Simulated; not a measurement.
# SrO: convergence and level of theory in optics, part 2 of 2

Aim: to see which settings the spectrum of SrO depends on, and what each costs. The cell comes from an older database entry, whose edges can differ from later determinations, mostly by under a per cent.

DFT, PBE, plane-wave PAW, default files, scalar-relativistic, independent-particle optical response without local fields.

So far. Step 4 (Hybrid HSE06): Against “base functional on a coarse mesh, 8×8×8”: ε∞ goes from 3.87 to 3.17 and the least direct gap goes from 3.38 to 4.88 eV, at 207 times that run's time. Step 5 (Functional LDA): ε∞ goes from 3.95 to 4.08, the least direct gap goes from 3.38 to 3.23 eV, the onset goes from 3.38 to 3.23 eV and the main peak goes from 9.35 to 9.32 eV, at about the same cost.

The database entry behind the starting cell differs from later determinations by our own check (about 0.5 % short), so it need not match the best structure at ambient conditions.

In doubt: masses and optical values from hybrid runs of this build are listed as unsure, which bears on optical spectra.

### Step 6. Functional r2SCAN (continued)

The Im ε has structure finer than the step of the table below, so its rows give means over 0.5 eV, whole bins alone (the curve runs from 0 to 20 eV). Peaks (eV: height): base run 7.45: 3.98, 9.35: 6.32, 13.40: 2.28, 19.10: 1.91; functional r2SCAN 8.10: 3.61, 10.05: 5.87, 14.45: 2.05.

The runs together. The Im ε by photon energy; means over each step:

```
photon energy (eV)  base run  functional r2SCAN
               3.0    5.6e-4                  0
               3.5     0.545            0.00101
               4.0      1.28              0.502
               4.5      1.86               1.05
               5.0      2.17               1.54
               5.5      2.44               1.87
               6.0      2.79               2.12
               6.5      2.89               2.45
               7.0      3.21               2.56
               7.5      3.83               2.83
               8.0      3.82               3.40
               8.5      2.95               3.49
               9.0      3.70               2.88
               9.5      5.52               2.44
              10.0      3.68               5.22
              10.5      3.35               4.01
              11.0      2.46               3.39
              11.5      1.77               2.60
              12.0      1.19               1.95
              12.5     0.675               1.31
              13.0     0.539              0.915
              13.5      1.89              0.522
              14.0      1.37              0.386
              14.5      1.26               1.58
              15.0     0.752               1.37
              15.5     0.451               1.21
              16.0     0.364              0.694
              16.5     0.507              0.450
              17.0      1.09              0.393
              17.5     0.946              0.636
              18.0      1.37               1.06
              18.5      1.63              0.904
              19.0      1.87               1.36
              19.5      1.71               1.59
```

ε∞ goes from 3.95 to 3.59, the least direct gap goes from 3.38 to 3.86 eV, the onset goes from 3.38 to 3.86 eV and the main peak goes from 9.35 to 10.1 eV, at 1.6 times the base run's time.

### Step 7. Static response with local fields, r2SCAN

A static field by perturbation theory: the induced potential is included, and the Born charges come with it.

This step: DFT, r2SCAN, plane-wave PAW, default files, scalar-relativistic, static field response by perturbation theory with local fields.

File input.yaml:

```yaml
crystal:
  lattice:
    - [0.0, 2.5663, 2.5663]
    - [2.5663, 0.0, 2.5663]
    - [2.5663, 2.5663, 0.0]
  atoms:
    - { symbol: Sr, position: [0.5, 0.5, 0.5] }
    - { symbol: O, position: [0.0, 0.0, 0.0] }
kpoints:
  mp_grid: { grid: [8, 8, 8] }
scf:
  occupations: { method: fixed }
hamiltonian:
  xc: r2scan
  pseudopotentials: { kind: paw }
dielectric: {}
```

On the command line:

```bash
$ dft run input.yaml --threads 4 --pin off --max-ram 8192MiB --backend cpu --events-out ev --progress --plain --runs-dir out
```

Run time: 3.3 s. Hardware: 4 threads of Intel Xeon Platinum 8488C (Sapphire Rapids), shared host; peak memory 0.63 GiB.

Read-outs, printed or worked out from the files:

| Item | Value |
| --- | --- |
| electronic dielectric constant ε∞, mean over x, y and z (by symmetry where fewer were run) | 3.524 |

ε∞ with local fields:

```
3.52 0.00 0.00
0.00 3.52 0.00
0.00 0.00 3.52
```

Diagonal elements. Born, by row:

```
atom  Z*xx (e)  Z*yy (e)  Z*zz (e)
 Sr1     2.422     2.422     2.422
  O2    -2.422    -2.422    -2.422
```

The ε∞ with local fields is isotropic, 3.52.

### Step 8. Runs side by side

Missteps, static runs and runs along another axis are left out of this table.

Times are for 4 threads of Intel Xeon Platinum 8488C (Sapphire Rapids), shared host. The runs compared:

```
no.                                                        run  electronic dielectric constant ε∞, mean over x, y and z (by symmetry where fewer were run)  least direct gap on the mesh (eV)    time  memory (GiB)
  1                                                   spectrum                                                                                       3.946                              3.384   3.1 s          0.62
  2  base functional on a coarse mesh, 8×8×8 (k not converged)                                                                                       3.872                              3.384  0.86 s          0.32
  3                             hybrid HSE06 (k not converged)                                                                                       3.171                              4.875   3 min          0.96
  4                                             functional LDA                                                                                       4.075                              3.225     3 s          0.61
  5                                          functional r2SCAN                                                                                       3.586                              3.862   4.9 s          0.69
```

### Step 9. Outcome

| Quantity | Value |
| --- | --- |
| electronic dielectric constant ε∞, mean over x, y and z (by symmetry where fewer were run) (independent particles) | 3.95 |
| absorption onset, first axis (α over 10⁴ cm⁻¹, or the direct gap if that lies higher) | 3.38 eV |
| main peak of Im epsilon, first axis | 9.35 eV |
| centre of weight of the strongest loss peak in the window, first axis | 12.2 eV |
| photocurrent from vertical transitions in a film 500 nm thick on a perfect mirror (two passes), AM1.5G, no front reflection, all carriers collected | 0.621 mA/cm² |
| electronic dielectric constant ε∞, mean over x, y and z (by symmetry where fewer were run) (static response with local fields, r2SCAN) | 3.52 |

In words: ε∞ moves most in “hybrid HSE06, against base functional on a coarse mesh, 8×8×8” (-18 %), “functional r2SCAN” (-9 %) and “functional LDA” (+3 %). Absorption passes 10⁴ cm⁻¹ from the direct gap on, 3.38 eV, in the ultraviolet, so the visible is passed. Across the runs of step 8 the electronic dielectric constant ε∞, mean over x, y and z (by symmetry where fewer were run) runs from 3.17 (hybrid HSE06 (k not converged)) to 4.08 (functional LDA), while the wall time spans a factor of 207. In the base spectrum excitons and phonon-assisted transitions are missing, and so are local fields; PBE gaps are as a rule too small, which pulls the onset down and ε∞ up. In the base run ε includes the program's bounded estimate of what the bands above those summed add.

[Logs are printed without paths, hosts, clocks, repeated set-up lines and the standing remarks that a program may print on its own settings, such as how far it seeks lower states.]

[Hosts, paths, dates, database ids (printed as entryN), source tags and the programs' standing remarks are cut or masked in the printed files.]
